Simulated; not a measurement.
## Bands, cutoff and cost in G0W0 for CaTiO3 (I4/mcm)

How do accuracy and time trade against each other in G0W0 on CaTiO3 (I4/mcm)?

Calculated with an electronic-structure code; G0W0 on LDA, plane waves, PAW.

## 1. The starting structure

The structure is tetragonal, space group I4/mcm (No. 140). Conventional cell: a = 5.498 Å, b = 5.498 Å, c = 7.783 Å, α = 90.00°, β = 90.00°, γ = 90.00°. Nearest to Ca lie 12 O at 2.63 to 2.87 Å. Nearest to Ti lie 6 O at 1.95 Å. O has 2 Ti at 1.95 Å and 4 Ca at 2.75 Å nearest. Nearest to O lie 2 Ti at 1.95 Å and 4 Ca at 2.63 to 2.87 Å. Farther neighbours and most contacts between anions are not listed.

The cell and positions come from the Crystallography Open Database and are kept as given unless a step says otherwise. The default PAW set here is soft_2. Its files were made with PBE.

## 2. 124 empty bands, screening to 60 eV

Now the one-shot GW correction: screening in the RPA, then the self-energy of the levels asked for.

input.yaml

```yaml
crystal:
  lattice:
    - [-2.7492, 2.7492, 3.8914]
    - [2.7492, -2.7492, 3.8914]
    - [2.7492, 2.7492, -3.8914]
  atoms:
    - { symbol: Ca, position: [0.75, 0.25, 0.5] }
    - { symbol: Ca, position: [0.25, 0.75, 0.5] }
    - { symbol: Ti, position: [0.0, 0.0, 0.0] }
    - { symbol: Ti, position: [0.5, 0.5, 0.0] }
    - { symbol: O, position: [0.25, 0.25, 0.0] }
    - { symbol: O, position: [0.75, 0.75, 0.0] }
    - { symbol: O, position: [0.7284, 0.2284, 0.9568] }
    - { symbol: O, position: [0.2284, 0.2716, 0.5] }
    - { symbol: O, position: [0.2716, 0.7716, 0.0432] }
    - { symbol: O, position: [0.7716, 0.7284, 0.5] }
kpoints:
  mp_grid: { grid: [4, 4, 4] }
hamiltonian:
  xc: lda
scf:
  occupations: { method: fixed }
gw:
  n_empty_bands: 124
  ecut_chi: 60
  qp_bands: [v3, c3]
  qp_kpoints: band_edges
  screening: { model: contour_deformation }
```

Run with:

```
> dft run input.yaml --threads 3 --pin off --max-ram 64512MiB --backend cuda --events-out ev --progress --plain --runs-dir out --devices 1 --max-vram 24GiB  # rebuilt from the run's record
```

Numbers of over 12 decimals in the logs are rounded to 6 here.

Output:

```text
GPUs: using 1 of 1 available (devices: 1).
Engine: dft, x86_64-unknown-linux-gnu
Pseudopotentials: kind: paw
Pseudopotential: Ca, paw, valence charge 10, recommended cutoff 420 eV (normal), Ca.paw
Pseudopotential: Ti, paw, valence charge 12, recommended cutoff 420 eV (normal), Ti.paw
Pseudopotential: O, paw, valence charge 6, recommended cutoff 420 eV (normal), O.paw
Functional definition: SPW92
  exchange = slater_x
  correlation = pw_c
device memory: the entry about to start is reckoned to put 2.7 GiB on a device that reports 73.6 GiB free (of which the cap on the GPU budget leaves the run 24.0 GiB)
GPU FFT provider: cuFFT
GPU libraries: cuBLAS 13.8.2, cuFFT 12.4.0, cuSOLVER 12.3.4
Crystal: 10 atoms, lattice volume = 117.646 Å³
Basis set: ecut = 420 eV, 2277 PW (Γ)
Bands: 50, of which v1, the nominal top of the filled ones, is band 40 counted from 1 (39 counted from 0)
Symmetry: 16 space group operations
Space group: I4/mcm (ITA 140), of the structure as read, at distance tolerance 4.9e-5 Å
k-points: 13 of 64
Non-local potential: Ca, projectors of the file, l = 0: 3, l = 1: 2, l = 2: 2
Non-local potential: Ti, projectors of the file, l = 0: 3, l = 1: 2, l = 2: 3, l = 3: 1
Non-local potential: O, projectors of the file, l = 0: 2, l = 1: 2, l = 2: 1
PAW form: soft (Blöchl's): semilocal exchange-correlation on the pseudo side does not see the compensation charge
PAW frozen core: Ca, regenerated for the run's functional, and the local potential with it (the file was generated under x = pbe(κ = 0.804, μ = 0.219515), c = pbe(β = 0.066725))
PAW frozen core: Ti, regenerated for the run's functional, and the local potential with it (the file was generated under x = pbe(κ = 0.804, μ = 0.219515), c = pbe(β = 0.066725))
PAW frozen core: O, regenerated for the run's functional, and the local potential with it (the file was generated under x = pbe(κ = 0.804, μ = 0.219515), c = pbe(β = 0.066725))
PAW one-centre angular grid: Ca, 110 points (default); XC on 64 Gauss nodes
PAW one-centre angular grid: Ti, 590 points (default); XC on 64 Gauss nodes
PAW one-centre angular grid: O, 110 points (default); XC on 64 Gauss nodes
Initial density: superposition of atomic densities (neutral atoms: chi_scale 0, normalization atom), corrected by the library's trained network
Initial wavefunctions: pseudopotential atomic-orbital guess
GPU buffer pool allocated for 64000 grid points (all kernels)
GPU transforms: local potential and band sums: pruned to the plane-wave sphere, on 40×40×40
Functional: x = slater, c = lda
SCF iter   1: F=—  HF=-11794.517467 eV  |F-HF|=—  |Δ(HF+E_count)|=         —  Δρ=2.01e-2  dr2=4.54e-1  ethr=1.77e-3  ⟨swp⟩=4.3  Hψ=2353  notcnv=0  defer=78
preconditioner: auto → Resta (q_TF=auto, 2.558 Å⁻¹)  ε∞=5.2  [insulator: Δε(μ)=1.603 eV  Ē_g=12.903 eV  n_scr=26 (ndim 8)  ℏωp=26.5 eV  f_vac=0.001  ε∞_Penn≈5.2]
SCF iter   2: F=—  HF=-11794.440208 eV  |F-HF|=—  |Δ(HF+E_count)|=   7.73e-2  Δρ=1.04e-2  dr2=9.96e-2  ethr=5.67e-4  ⟨swp⟩=2.1  Hψ=1068  notcnv=0  defer=88
SCF iter   3: F=—  HF=-11794.420199 eV  |F-HF|=—  |Δ(HF+E_count)|=   2.00e-2  Δρ=3.04e-3  dr2=7.99e-3  ethr=1.25e-4  ⟨swp⟩=2.8  Hψ=895  notcnv=0  defer=97
SCF iter   4: F=—  HF=-11794.417984 eV  |F-HF|=—  |Δ(HF+E_count)|=   2.22e-3  Δρ=7.62e-4  dr2=4.81e-4  ethr=9.98e-6  ⟨swp⟩=2.3  Hψ=956  notcnv=0  defer=102
SCF iter   5: F=—  HF=-11794.417906 eV  |F-HF|=—  |Δ(HF+E_count)|=   7.81e-5  Δρ=1.01e-4  dr2=1.21e-5  ethr=6.01e-7  ⟨swp⟩=2.5  Hψ=1063  notcnv=0  defer=69
SCF iter   6: F=—  HF=-11794.417908 eV  |F-HF|=—  |Δ(HF+E_count)|=   2.68e-6  Δρ=5.65e-5  dr2=3.09e-6  ethr=1.51e-8  ⟨swp⟩=2.0  Hψ=885  notcnv=0  defer=52
SCF iter   7: F=—  HF=-11794.417908 eV  |F-HF|=—  |Δ(HF+E_count)|=   2.56e-7  Δρ=3.43e-5  dr2=1.16e-6  ethr=3.86e-9  ⟨swp⟩=2.0  Hψ=911  notcnv=0  defer=52
SCF iter   8: F=-11794.417908 eV  HF=-11794.417908 eV  |F-HF|=4.80e-8  |Δ(HF+E_count)|=   2.11e-7  Δρ=8.11e-6  dr2=6.93e-8  ethr=1.25e-10  ⟨swp⟩=12.3  Hψ=3086  notcnv=0
SCF 1 converged in 8 iterations: F = -11794.417908 eV  dr2 = 6.93e-8
  greatest PAW one-centre occupation: 0.999 electrons in one spin orbital (limit 2), on the Ti atom at site 2 (counted from 0), in its partial waves of l = 0
device memory: the entry about to start is reckoned to put 3.4 GiB on a device that reports 74.1 GiB free (of which the cap on the GPU budget leaves the run 24.0 GiB)
NSCF: frozen V_eff on 13 k-points
the band table was solved once the SCF had ended and its energy, with any forces and stress, was formed, with the checks that follow a solve (2527 applications of the Hamiltonian). They found nothing against the state; the energy, forces and stress were not computed again (output.eigenvalues in the input reference)
device memory: the entry about to start is reckoned to put 3.9 GiB on a device that reports 74.1 GiB free (of which the cap on the GPU budget leaves the run 24.0 GiB)
NSCF: frozen V_eff on 13 k-points
G₀W₀ screening: q 1/13
[... further progress lines ...]
device memory: the entry about to start is reckoned to put 0.8 GiB on a device that reports 70.1 GiB free (of which the cap on the GPU budget leaves the run 24.0 GiB)
NSCF: frozen V_eff on 1 k-points
[...]
gw.qp_kpoints: band_edges: 12 of 13 stored k-points solved, in 1 pass; an edge of the gap read off the rows below is read off those points alone
    valence top: of the k-points left out ik 6 came nearest to being solved in a further pass, in band 40 (counted from 1, as in the quasiparticle table): it holds the edge there only if its correction is more favourable than any solved in that band by at least 0.507 eV; those differ by 0.083 eV
    conduction bottom: of the k-points left out ik 6 came nearest to being solved in a further pass, in band 41 (counted from 1, as in the quasiparticle table): it holds the edge there only if its correction is more favourable than any solved in that band by at least 1.013 eV; those differ by 0.060 eV
  `?` marks the rows in doubt; gw_qp.tsv's column doubts and the gw_qp event give each row's grounds
    ik  band        ε_KS         Σx   Σc(E_QP)       V_xc       Z   E_QP_lin       E_QP  E_QP is
     0    38      8.4555   -25.5245     4.8415   -20.8126  0.7237     8.5848     8.5851  root
     0    39      8.5808   -25.7241     4.8011   -21.0745  0.7247     8.7318     8.7322  root
     0    40      8.5808   -25.7241     4.8011   -21.0745  0.7247     8.7318     8.7322  root
     0    41     10.4410   -12.7605    -6.0122   -20.7402  0.7433    12.4908    12.4087  root
     0    42     10.4410   -12.7605    -6.0122   -20.7402  0.7433    12.4908    12.4087  root
     0    43     10.4471   -12.6321    -6.1088   -20.7288  0.7433    12.5189    12.4351  root
     1    38      7.9646   -26.0422     4.7923   -21.3985  0.7292     8.1128     8.1132  root
     1    39      7.9704   -25.9940     4.7709   -21.3735  0.7293     8.1204     8.1208  root
     1    40      8.5654   -25.7824     4.8733   -21.0482  0.7242     8.7041     8.7045  root
     1    41     10.5097   -12.7953    -6.1931   -20.9827  0.7406    12.5895    12.5041  root
     1    42     11.4818   -14.1636    -6.0500   -22.1413  0.7220    13.5114    13.4096  root ?
     1    43     11.5058   -14.2167    -6.0550   -22.2020  0.7212    13.5387    13.4362  root ?
     2    38      7.8759   -26.0057     4.8482   -21.2910  0.7282     8.0089     8.0093  root
     2    39      7.8907   -25.9809     4.8336   -21.2801  0.7284     8.0232     8.0236  root
     2    40      8.5274   -25.6876     4.8675   -20.9588  0.7238     8.6657     8.6661  root
     2    41     10.5910   -12.9658    -6.3381   -21.3180  0.7371    12.6946    12.6050  root
     2    42     12.3128   -14.8204    -6.7673   -23.5720  0.7005    14.4367    14.2971  root ?
     2    43     12.3258   -14.8250    -6.6668   -23.4354  0.6990    14.4080    14.2694  root ?
     3    38      8.2037   -25.3138     4.8498   -20.5686  0.7221     8.3080     8.3082  root
     3    39      8.2064   -25.2607     4.8426   -20.5235  0.7218     8.3116     8.3118  root
     3    40      8.3876   -25.6124     4.8805   -20.8473  0.7226     8.5028     8.5031  root
     3    41     10.9582   -13.1996    -6.1331   -21.2917  0.7341    13.0081    12.9172  root
     3    42     11.0502   -13.4416    -6.0271   -21.4119  0.7322    13.0843    12.9934  root
     3    43     11.0660   -13.4949    -6.0303   -21.4717  0.7317    13.1038    13.0125  root
     4    38      7.4777   -24.3728     4.8021   -19.6189  0.7135     7.5258     7.5259  root
     4    39      7.6326   -25.3704     4.7418   -20.7750  0.7213     7.7785     7.7790  root
     4    40      8.3027   -25.4676     4.8812   -20.6957  0.7218     8.4119     8.4121  root
     4    41     11.1135   -13.6006    -6.2386   -21.8104  0.7281    13.1803    13.0847  root
     4    42     12.1150   -14.1691    -6.6484   -22.7706  0.7069    14.1956    14.0681  root ?
     4    43     12.1315   -14.1944    -6.6019   -22.7514  0.7071    14.2143    14.0866  root ?
[...]
5    41     11.8784   -13.5699    -6.7814   -22.3157  0.7133    13.9626    13.8427  root ?
     5    42     11.8784   -13.5699    -6.7814   -22.3157  0.7133    13.9626    13.8427  root ?
     5    43     11.9449   -13.5546    -6.6688   -22.1923  0.7138    14.0352    13.9137  root ?
[...]
7    41     11.5743   -14.1849    -6.3446   -22.4929  0.7173    13.6464    13.5377  root ?
     7    42     11.5743   -14.1849    -6.3446   -22.4929  0.7173    13.6464    13.5377  root ?
     7    43     12.3284   -14.7775    -6.7434   -23.4769  0.6986    14.4243    14.2844  root ?
[...]
8    42     11.4958   -14.1699    -6.0565   -22.1540  0.7217    13.5258    13.4234  root ?
     8    43     11.4958   -14.1699    -6.0565   -22.1540  0.7217    13.5258    13.4234  root ?
[...]
9    42     12.0741   -14.2018    -6.5873   -22.7431  0.7081    14.1533    14.0280  root ?
     9    43     12.0910   -14.2674    -6.5834   -22.7981  0.7074    14.1640    14.0383  root ?
[...]
10    40      8.1033   -25.1560     4.8295   -20.4237  0.7203     8.2004     8.2006  root
    10    41     11.4356   -13.9057    -6.2087   -22.0726  0.7229    13.4965    13.3938  root ?
    10    42     11.5840   -14.3672    -6.1727   -22.4758  0.7177    13.6259    13.5198  root ?
    10    43     11.8389   -13.2093    -6.6270   -21.8110  0.7185    13.9304    13.8137  root ?
    11    38      7.3137   -25.6601     4.7148   -21.0772  0.7254     7.4453     7.4456  root
    11    39      7.9481   -24.9702     4.8322   -20.2204  0.7186     8.0304     8.0306  root
    11    40      7.9554   -24.9185     4.8125   -20.1905  0.7189     8.0398     8.0400  root
    11    41     11.5449   -14.1832    -6.3175   -22.4634  0.7180    13.6148    13.5075  root ?
    11    42     11.5801   -14.2301    -6.3269   -22.5197  0.7171    13.6513    13.5427  root ?
    11    43     12.2952   -14.3577    -6.7397   -23.0544  0.7018    14.3882    14.2522  root ?
    12    38      7.9211   -25.9597     4.8313   -21.2629  0.7281     8.0553     8.0556  root
    12    39      7.9211   -25.9597     4.8313   -21.2629  0.7281     8.0553     8.0556  root
    12    40      8.4661   -25.6536     4.8871   -20.8938  0.7231     8.5931     8.5935  root
    12    41     10.6200   -13.0016    -6.3490   -21.3685  0.7364    12.7285    12.6380  root
    12    42     12.2822   -14.8371    -6.6445   -23.4230  0.6993    14.3593    14.2236  root ?
    12    43     12.2822   -14.8371    -6.6445   -23.4230  0.6993    14.3593    14.2236  root ?
[key lines of the parts left out:]
SCF converged after 8 iterations
Free energy (F): -11794.417908 eV
Fermi energy:    8.580790 eV
```

Run time: 8.1 s. Hardware: 1 × NVIDIA H100 80GB HBM3 (shared by 3 runs) with 3 threads of AMD EPYC 7R13 (Zen 3), shared host; peak memory 1.2 GiB; 12 s of CPU time.

Numbers from this step:

* bands summed: 164
* RPA ε∞ on this mesh (eigenvalues): 6.477, 6.477, 6.513
* plane waves in the screening matrix: 137
* q-points in the mesh: 64
* G0W0 gap on the mesh: 3.676 eV
* k of the valence top: 0, 0, 0
* k of the conduction bottom: 0, 0, 0
* starting gap on the mesh: 1.860 eV
* Z at the valence top: 0.7247
* Z at the conduction bottom: 0.7433
* least direct G0W0 gap on the computed points: 3.676 eV

The gap on the mesh goes from 1.86 eV to 3.68 eV, a correction of +1.82 eV. Between the two edge states, bare exchange in place of the xc potential would open the gap by 12.63 eV, and correlation takes back 10.81 eV.

## 3. 351 empty bands, screening to 120 eV

Bands and screening cutoff are moved together, since each hides the error of the other.

Edit input.yaml of step 2 so:

```diff
@@ -23,4 +23,4 @@
 gw:
-  n_empty_bands: 124
-  ecut_chi: 60
+  n_empty_bands: 351
+  ecut_chi: 120
   qp_bands: [v3, c3]
```

Output:

```text
GPUs: using 1 of 1 available (devices: 1).
[...]
GPU FFT provider: cuFFT
GPU libraries: cuBLAS 13.8.2, cuFFT 12.4.0, cuSOLVER 12.3.4
Crystal: 10 atoms, lattice volume = 117.646 Å³
Basis set: ecut = 420 eV, 2277 PW (Γ)
Bands: 50, of which v1, the nominal top of the filled ones, is band 40 counted from 1 (39 counted from 0)
Symmetry: 16 space group operations
[...]
k-points: 13 of 64
[...]
GPU buffer pool allocated for 64000 grid points (all kernels)
[...]
SCF iter   1: F=—  HF=-11794.517467 eV  |F-HF|=—  |Δ(HF+E_count)|=         —  Δρ=2.01e-2  dr2=4.54e-1  ethr=1.77e-3  ⟨swp⟩=4.3  Hψ=2353  notcnv=0  defer=78
[...]
SCF iter   8: F=-11794.417908 eV  HF=-11794.417908 eV  |F-HF|=4.80e-8  |Δ(HF+E_count)|=   2.11e-7  Δρ=8.11e-6  dr2=6.93e-8  ethr=1.25e-10  ⟨swp⟩=12.3  Hψ=3086  notcnv=0
SCF 1 converged in 8 iterations: F = -11794.417908 eV  dr2 = 6.93e-8
[...]
NSCF: frozen V_eff on 13 k-points
[...]
G₀W₀ screening: q 1/13
[... further progress lines ...]
[...]
SCF converged after 8 iterations
Free energy (F): -11794.417908 eV
[...]
Internal energy: -11794.417908 eV  (E = F + TS)
E sigma→0 (E₀):  -11794.417908 eV
Fermi energy:    8.580790 eV
[...]
--- Band table (eV; the first three rows and the last of 13) ---
  k-point 0: bands = [... 36 lower, 8.1753, 8.4555, 8.5808, 8.5808, 10.4410, 10.4410, 10.4471, 12.6974, ... 6 higher]
  k-point 1: bands = [... 36 lower, 7.9114, 7.9646, 7.9704, 8.5654, 10.5097, 11.4818, 11.5058, 12.5404, ... 6 higher]
  k-point 2: bands = [... 36 lower, 6.8943, 7.8759, 7.8907, 8.5274, 10.5910, 12.3128, 12.3258, 12.3304, ... 6 higher]
  k-point 12: bands = [... 36 lower, 6.8809, 7.9211, 7.9211, 8.4661, 10.6200, 12.2822, 12.2822, 12.4746, ... 6 higher]
[...]
bands read: the sum over 391 bands ends inside a degenerate multiplet in 3 slots, whose members it reads at an even weight; the widest, k=5: bands 391 to 392 (counted from 1) at 1/2 each
[...]
0    38      8.4555   -25.5245     4.5483   -20.8126  0.7155     8.2914     8.2919  root
     0    39      8.5808   -25.7241     4.5001   -21.0745  0.7163     8.4308     8.4312  root
     0    40      8.5808   -25.7241     4.5001   -21.0745  0.7163     8.4308     8.4312  root
     0    41     10.4410   -12.7605    -6.4468   -20.7402  0.7379    12.0267    11.9741  root
     0    42     10.4410   -12.7605    -6.4468   -20.7402  0.7379    12.0267    11.9741  root
     0    43     10.4471   -12.6321    -6.5469   -20.7288  0.7379    12.0516    11.9969  root
     1    38      7.9646   -26.0422     4.4758   -21.3985  0.7226     7.7961     7.7967  root
     1    39      7.9704   -25.9940     4.4543   -21.3735  0.7227     7.8037     7.8043  root
[...]
12    40      8.4661   -25.6536     4.5938   -20.8938  0.7148     8.2996     8.3002  root
    12    41     10.6200   -13.0016    -6.8028   -21.3685  0.7308    12.2433    12.1842  root
    12    42     12.2822   -14.8371    -7.0903   -23.4230  0.6919    13.8564    13.7778  root
    12    43     12.2822   -14.8371    -7.0903   -23.4230  0.6919    13.8564    13.7778  root
```

Wall time 12 s (1 × NVIDIA H100 80GB HBM3 (shared by 3 runs) with 3 threads); peak memory 1.6 GiB; 21 s of CPU time.

Numbers from this step:

```
bands summed                                 : 391
RPA ε∞ on this mesh (eigenvalues)            : 6.414, 6.414, 6.449
plane waves in the screening matrix          : 339
q-points in the mesh                         : 64
G0W0 gap on the mesh                         : 3.543 eV
k of the valence top                         : 0, 0, 0
k of the conduction bottom                   : 0, 0, 0
starting gap on the mesh                     : 1.860 eV
Z at the valence top                         : 0.7163
Z at the conduction bottom                   : 0.7379
least direct G0W0 gap on the computed points : 3.543 eV
```

Against the run with 4×4×4 mesh, 124 empty bands, screening to 60 eV, the gap moves by −0.13 eV.

## 4. 755 empty bands, screening to 200 eV

Edit input.yaml of step 3 so:

```diff
@@ -23,4 +23,4 @@
 gw:
-  n_empty_bands: 351
-  ecut_chi: 120
+  n_empty_bands: 755
+  ecut_chi: 200.0
   qp_bands: [v3, c3]
```

Output:

```text
GPUs: using 1 of 1 available (devices: 1).
[...]
GPU FFT provider: cuFFT
GPU libraries: cuBLAS 13.8.2, cuFFT 12.4.0, cuSOLVER 12.3.4
Crystal: 10 atoms, lattice volume = 117.646 Å³
Basis set: ecut = 420 eV, 2277 PW (Γ)
Bands: 50, of which v1, the nominal top of the filled ones, is band 40 counted from 1 (39 counted from 0)
Symmetry: 16 space group operations
[...]
k-points: 13 of 64
[...]
1    39      7.9704   -25.9940     4.2017   -21.3735  0.7185     7.5481     7.5516  root
[...]
12    40      8.4661   -25.6536     4.3540   -20.8938  0.7101     8.0568     8.0603  root
    12    41     10.6200   -13.0016    -6.9913   -21.3685  0.7279    12.0393    11.9956  root
    12    42     12.2822   -14.8371    -7.3094   -23.4230  0.6880    13.6128    13.5587  root
    12    43     12.2822   -14.8371    -7.3094   -23.4230  0.6880    13.6128    13.5587  root
[key lines of the parts left out:]
SCF converged after 8 iterations
Free energy (F): -11794.417908 eV
Fermi energy:    8.580790 eV
```

Run time: 28 s. Hardware: 1 × NVIDIA H100 80GB HBM3 (shared by 3 runs) with 3 threads; peak memory 2.7 GiB; 53 s of CPU time.

This step gave:

* bands summed: 795
* RPA ε∞ on this mesh (eigenvalues): 6.391, 6.391, 6.426
* plane waves in the screening matrix: 749
* G0W0 gap on the mesh: 3.604 eV
* k of the valence top: 0, 0, 0
* k of the conduction bottom: 0, 0, 0
* starting gap on the mesh: 1.860 eV
* least direct G0W0 gap on the computed points: 3.604 eV

Against the run with 4×4×4 mesh, 351 empty bands, screening to 120 eV, the gap moves by +0.06 eV.

(Part 1 of 2 ends here.)

[Paths, hosts, dates, memory and timing lines, banners, echoed tables and standing remarks are left out of the program output.]

[Logs are printed without paths, hosts, clocks, repeated set-up lines and the standing remarks that a program may print on its own settings, such as how far it seeks lower states.]

[Runs of the session that timed out or met a known fault of the program may be left out.]

[Cells called generated may have been cut or substituted from an entry of the Crystallography Open Database or the Materials Project.]

[Hosts, paths, dates, database ids (printed as entryN), source tags and the programs' standing remarks are cut or masked in the printed files.]
